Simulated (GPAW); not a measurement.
**BN (Fmm2): changed settings of a GW run in GPAW**

What do changed inputs do to GW on BN (Fmm2)?

Main program and level: GPAW 26.7.0; LDA and many-body steps on it, plane waves.

### Step 1. The structure

The structure is orthorhombic, space group Fmm2 (No. 42). Conventional cell: a = 2.503 Å, b = 6.991 Å, c = 4.332 Å, α = 90.00°, β = 90.00°, γ = 90.00°. B has 3 N at 1.44 Å nearest. Nearest to N lie 3 B at 1.44 Å. Farther neighbours and most contacts between anions are not listed.

As a file:

```xyz
2
Lattice="0.0000 3.4953 2.1661 1.2516 0.0000 2.1661 1.2516 3.4953 0.0000" Properties=species:S:1:pos:R:3 pbc="T T T"
B     1.2516    3.4953    0.0002
N     1.2516    3.4953    2.8881
```

The cell and positions are those that the Materials Project relaxed with its own functionals (PBE, PBE+U or r2SCAN), kept fixed. This is not the form that BN usually takes at ambient conditions.

### Step 2. Base

This step: GPAW 26.7.0; G0W0 on LDA, plane waves, PAW.

G0W0 replaces the xc potential by the self-energy, built once from these orbitals. Only a window of levels is corrected, while the sums run over the empty bands that the input names.

File run.py:

```python
import json
import numpy as np
from gpaw.mpi import world
from gpaw.response.g0w0 import G0W0

gw = G0W0('full.gpw',
    filename='gw',
    kpts=[0, 2, 3, 38],
    bands=(2, 6),
    ecut=80,
    nbands=30,
    integrate_gamma='WS',
    mpa={'npoles': 4, 'wrange': [0, 40], 'varpi': 20.0, 'eta0': 0.01, 'eta_rest': 1.0, 'alpha': 1})
gw.calculate()
res = {mode: {k: v for k, v in r.items() if k != 'sigma_eskwn'}
       for mode, r in gw.all_results.items()}

if world.rank == 0:
    with open('result.json', 'w') as f:
        json.dump(res, f, default=lambda x: x.tolist())
```

The run is started by

```console
> mpirun -n 4 gpaw python run.py
```

Numbers of over 12 decimals in the logs are rounded to 6 here.

Log:

```text
Using integrator: PointIntegrator
FrequencyGridDescriptor(from 0.000+0.010j to 40.000+20.000j eV, 8 points)
Nonperiodic BCs:  [False False False]
Using integrator: PointIntegrator
FrequencyGridDescriptor(from 0.000+0.010j to 40.000+20.000j eV, 8 points)
Nonperiodic BCs:  [False False False]
  ___  _ _ _
 |   || | | |
 | | || | | |
 |__ ||_____|
 |___|

BZ k-points: Symmetries present (total): 4

  [... matrices ...]
216 k-points: 6 x 6 x 6 Monkhorst-Pack grid + [1/12,1/12,1/12]
46 k-points in the irreducible part of the Brillouin zone
       k-points in crystal coordinates                weights
   0:     0.00000000    0.00000000    0.00000000          1/216
   1:     0.00000000    0.16666667    0.16666667          2/216
   2:     0.00000000    0.33333333    0.33333333          2/216
   3:     0.00000000    0.50000000    0.50000000          1/216
   4:     0.16666667   -0.33333333    0.50000000          2/216
   5:     0.16666667    0.00000000    0.16666667          2/216
   6:     0.16666667    0.16666667    0.00000000          2/216
   7:     0.16666667    0.16666667    0.16666667          8/216
   8:     0.16666667    0.16666667    0.33333333          4/216
   9:     0.16666667    0.33333333    0.16666667          4/216
          ...
  45:     0.50000000    0.50000000    0.50000000          4/216

Distributing spins, k-points and bands (1 x 4 x 4) over 4 processes
Number of blocks: 1

Quasi particle states:
k-points (IBZ indices): [0, 2, 3, 38]
Band range: (2, 6)
  [... matrices ...]
Computational parameters:
Plane wave cut-off: 80 eV
Number of bands: 30
Coulomb cutoff: None
Broadening: 0.1 eV

fxc modes: GW
Kernel: RPA
Using multipole approximation:
  Number of poles: 4
  Energy range: Re(E[-1]) = 1.470 Hartree
  Imaginary range: Im(E[-1]) = 0.735 Hartree
  Imaginary shift: Im(E[1]) = 0.037 Hartree
  Imaginary Origin shift: Im(E[0])= 0.000 Hartree
Summing all q:

Calculating screened Coulomb potential
No Coulomb truncation
FrequencyGridDescriptor(from 0.000+0.010j to 40.000+20.000j eV, 8 points)
Removing empty qpoint cache files...

Calculating chi0 body with:
    Ground state adapter containing:
    Number of spins: 1
    Number of kpoints: 216
    Number of irreducible kpoints: 46
    Number of completely occupied states: 4
    Number of partially occupied states: 4
    Occupied states memory: 0.84375 M / cpu

    Linear response parametrization:
    q_c: [1.3877787807814457e-17, 1.3877787807814457e-17, 1.3877787807814457e-17]
    Number of frequency points: 8
    Planewave cutoff: 80.0
    Number of bands: 30
    Number of planewaves: 27
    Broadening (eta): 1e-06
    comm.size: 4
    kncomm.size: 4
    blockcomm.size: 1

    Memory estimate of potentially large arrays:
        chi0_wGG: 0.088989 M / cpu
Integrating chi0 body.

Symmetries of q_c:
    Direct symmetries (Uq -> q): 4
    Indirect symmetries (TUq -> q): 4
In total 8 allowed symmetries.

  [... matrices ...]
46 groups of equivalent kpoints. 78.703704% reduction.

Integral kind: response function
Integrating chi0 head and wings.

Symmetries of q_c:
    Direct symmetries (Uq -> q): 4
    Indirect symmetries (TUq -> q): 4
In total 8 allowed symmetries.

  [... matrices ...]
46 groups of equivalent kpoints. 78.703704% reduction.

Integral kind: response function wings

Calculating chi0 body with:
    Ground state adapter containing:
    Number of spins: 1
    Number of kpoints: 216
    Number of irreducible kpoints: 46
    Number of completely occupied states: 4
    Number of partially occupied states: 4
[... the further q-points ...]

Results:
f:      Occupation numbers
eps:     KS-eigenvalues [eV]
vxc:     KS vxc [eV]
exx:     Exact exchange [eV]
sigma:   Self-energies [eV]
dsigma:  Self-energy derivatives
Z:       Renormalization factors
qp:      QP-energies [eV]

k-point 0 (0): (0.000, 0.000, 0.000)                GW
band       f     eps     vxc     exx   sigma  dsigma       Z      qp
                                                                   GW
   2   1.000   1.945 -19.372 -23.602   3.692  -0.254   0.797   1.515
   3   1.000   1.957 -19.386 -23.613   3.686  -0.254   0.797   1.526
   4   0.000   7.884  -9.040  -4.478  -3.625  -0.185   0.844   8.675
   5   0.000  14.774 -15.464  -8.168  -4.389  -0.228   0.815  17.142

k-point 1 (2): (0.000, 0.333, 0.333)                GW
band       f     eps     vxc     exx   sigma  dsigma       Z      qp
                                                                   GW
   2   1.000  -3.754 -17.516 -24.011   4.957  -0.348   0.742  -4.895
   3   1.000   3.124 -17.046 -20.186   2.676  -0.267   0.789   2.758
[...]
k-point 2 (3): (0.000, 0.500, 0.500)                GW
band       f     eps     vxc     exx   sigma  dsigma       Z      qp
                                                                   GW
[...]
k-point 3 (38): (0.500, 0.333, -0.167)                GW
band       f     eps     vxc     exx   sigma  dsigma       Z      qp
                                                                   GW
[...]
3   1.000   3.368 -17.399 -20.444   2.660  -0.266   0.790   3.064
   4   0.000   8.137 -12.276  -6.385  -4.084  -0.234   0.810   9.601
   5   0.000  15.853 -11.941  -5.349  -4.810  -0.241   0.806  17.289
```

The job ended after 58 s (4 MPI ranks of Arm Neoverse V2, shared host; peak memory 1.1 GiB).

This step gave:

```
G0W0 gap on the mesh                         : 5.182 eV
least direct G0W0 gap on the computed points : 6.140 eV
Z at the valence top                         : 0.7898
Z at the conduction bottom                   : 0.8256
starting gap on the mesh                     : 3.651 eV
k of the valence top                         : 0.5, 0.3333, -0.1667
k of the conduction bottom                   : 0, 0.5, 0.5
```

The gap on the mesh goes from 3.65 eV to 5.18 eV, a correction of +1.53 eV.

### Step 3. Number of poles

Edit run.py of step 2 so:

```diff
@@ -12,3 +12,3 @@
     integrate_gamma='WS',
-    mpa={'npoles': 4, 'wrange': [0, 40], 'varpi': 20.0, 'eta0': 0.01, 'eta_rest': 1.0, 'alpha': 1})
+    mpa={'npoles': 2, 'wrange': [0, 60], 'varpi': 20.0, 'eta0': 0.01, 'eta_rest': 1.0, 'alpha': 1})
 gw.calculate()
```

The run is started by

```console
> mpirun -n 4 gpaw python run.py
```

Log:

```text
Using integrator: PointIntegrator
FrequencyGridDescriptor(from 0.000+0.010j to 60.000+20.000j eV, 4 points)
Nonperiodic BCs:  [False False False]
Using integrator: PointIntegrator
FrequencyGridDescriptor(from 0.000+0.010j to 60.000+20.000j eV, 4 points)
Nonperiodic BCs:  [False False False]
  ___  _ _ _
 |   || | | |
 | | || | | |
 |__ ||_____|
 |___|

BZ k-points: Symmetries present (total): 4

  [... matrices ...]
216 k-points: 6 x 6 x 6 Monkhorst-Pack grid + [1/12,1/12,1/12]
46 k-points in the irreducible part of the Brillouin zone
       k-points in crystal coordinates                weights
   0:     0.00000000    0.00000000    0.00000000          1/216
   1:     0.00000000    0.16666667    0.16666667          2/216
   2:     0.00000000    0.33333333    0.33333333          2/216
[...]
9:     0.16666667    0.33333333    0.16666667          4/216
          ...
  45:     0.50000000    0.50000000    0.50000000          4/216

Distributing spins, k-points and bands (1 x 4 x 4) over 4 processes
Number of blocks: 1

Quasi particle states:
k-points (IBZ indices): [0, 2, 3, 38]
Band range: (2, 6)
  [... matrices ...]
Computational parameters:
Plane wave cut-off: 80 eV
Number of bands: 30
Coulomb cutoff: None
Broadening: 0.1 eV

fxc modes: GW
Kernel: RPA
Using multipole approximation:
  Number of poles: 2
  Energy range: Re(E[-1]) = 2.205 Hartree
  Imaginary range: Im(E[-1]) = 0.735 Hartree
  Imaginary shift: Im(E[1]) = 0.037 Hartree
  Imaginary Origin shift: Im(E[0])= 0.000 Hartree
Summing all q:

Calculating screened Coulomb potential
No Coulomb truncation
FrequencyGridDescriptor(from 0.000+0.010j to 60.000+20.000j eV, 4 points)
Removing empty qpoint cache files...

Calculating chi0 body with:
    Ground state adapter containing:
[...]
Indirect symmetries (TUq -> q): 4
In total 8 allowed symmetries.

  [... matrices ...]
46 groups of equivalent kpoints. 78.703704% reduction.

Integral kind: response function
Integrating chi0 head and wings.

Symmetries of q_c:
    Direct symmetries (Uq -> q): 4
    Indirect symmetries (TUq -> q): 4
In total 8 allowed symmetries.

  [... matrices ...]
46 groups of equivalent kpoints. 78.703704% reduction.

Integral kind: response function wings

Calculating chi0 body with:
    Ground state adapter containing:
    Number of spins: 1
    Number of kpoints: 216
    Number of irreducible kpoints: 46
    Number of completely occupied states: 4
    Number of partially occupied states: 4
[... the further q-points ...]

Results:
f:      Occupation numbers
eps:     KS-eigenvalues [eV]
vxc:     KS vxc [eV]
exx:     Exact exchange [eV]
sigma:   Self-energies [eV]
dsigma:  Self-energy derivatives
Z:       Renormalization factors
qp:      QP-energies [eV]

k-point 0 (0): (0.000, 0.000, 0.000)                GW
band       f     eps     vxc     exx   sigma  dsigma       Z      qp
                                                                   GW
   2   1.000   1.945 -19.372 -23.602   3.695  -0.237   0.809   1.512
   3   1.000   1.957 -19.386 -23.613   3.692  -0.236   0.809   1.525
   4   0.000   7.884  -9.040  -4.478  -3.657  -0.172   0.854   8.657
[...]
k-point 1 (2): (0.000, 0.333, 0.333)                GW
band       f     eps     vxc     exx   sigma  dsigma       Z      qp
                                                                   GW
[...]
k-point 2 (3): (0.000, 0.500, 0.500)                GW
band       f     eps     vxc     exx   sigma  dsigma       Z      qp
                                                                   GW
[...]
k-point 3 (38): (0.500, 0.333, -0.167)                GW
band       f     eps     vxc     exx   sigma  dsigma       Z      qp
                                                                   GW
[...]
4   0.000   8.137 -12.276  -6.385  -4.096  -0.211   0.826   9.618
   5   0.000  15.853 -11.941  -5.349  -4.751  -0.234   0.810  17.345
```

The job ended after 57 s (4 MPI ranks; peak memory 1.2 GiB; 3.8 min of CPU time).

Numbers from this step:

| Item | Value |
| --- | --- |
| G0W0 gap on the mesh | 5.197 eV |
| least direct G0W0 gap on the computed points | 6.167 eV |
| Z at the valence top | 0.8051 |
| Z at the conduction bottom | 0.8373 |
| starting gap on the mesh | 3.651 eV |
| k of the valence top | 0.5, 0.3333, -0.1667 |
| k of the conduction bottom | 0, 0.5, 0.5 |

Against G0W0 in GPAW (6×6×6 mesh, 30 bands, screening to 80 eV, multipole), the gap moves by +0.016 eV.

### Step 4. The runs together

Times are wall times on 4 MPI ranks of Arm Neoverse V2, shared host, good to a factor of about two.

```
            run   mesh  bands  screening cutoff (eV)  DFT gap (eV)  gap on the mesh (eV)  direct (eV)  time
           base  6×6×6     30                     80         3.651                 5.182        6.140  58 s
number of poles  6×6×6     30                     80         3.651                 5.197        6.167  57 s
```

### Step 5. Summary of results

```yaml
base: 5.182 eV
number_of_poles: 5.197 eV
known_limits: not at the basis limit; coarse k mesh
```

In words: Number of poles: +0.016 eV against base. Bands and cutoff are finite, so the gap is not at the basis limit. The miss can reach some tenths of an eV and take either sign; the mesh is an error of its own. These stock PAW sets were not made for GW. The 6×6×6 mesh is coarse for this cell, which bears on the long-range parts of exchange and screening.

[Paths, hosts, dates, memory and timing lines, banners, echoed tables and standing remarks are left out of the program output.]

[Logs are printed without paths, hosts, clocks, repeated set-up lines and the standing remarks that a program may print on its own settings, such as how far it seeks lower states.]

[Runs of the session that timed out or met a known fault of the program may be left out.]

[Hosts, paths, dates, database ids (printed as entryN), source tags and the programs' standing remarks are cut or masked in the printed files.]
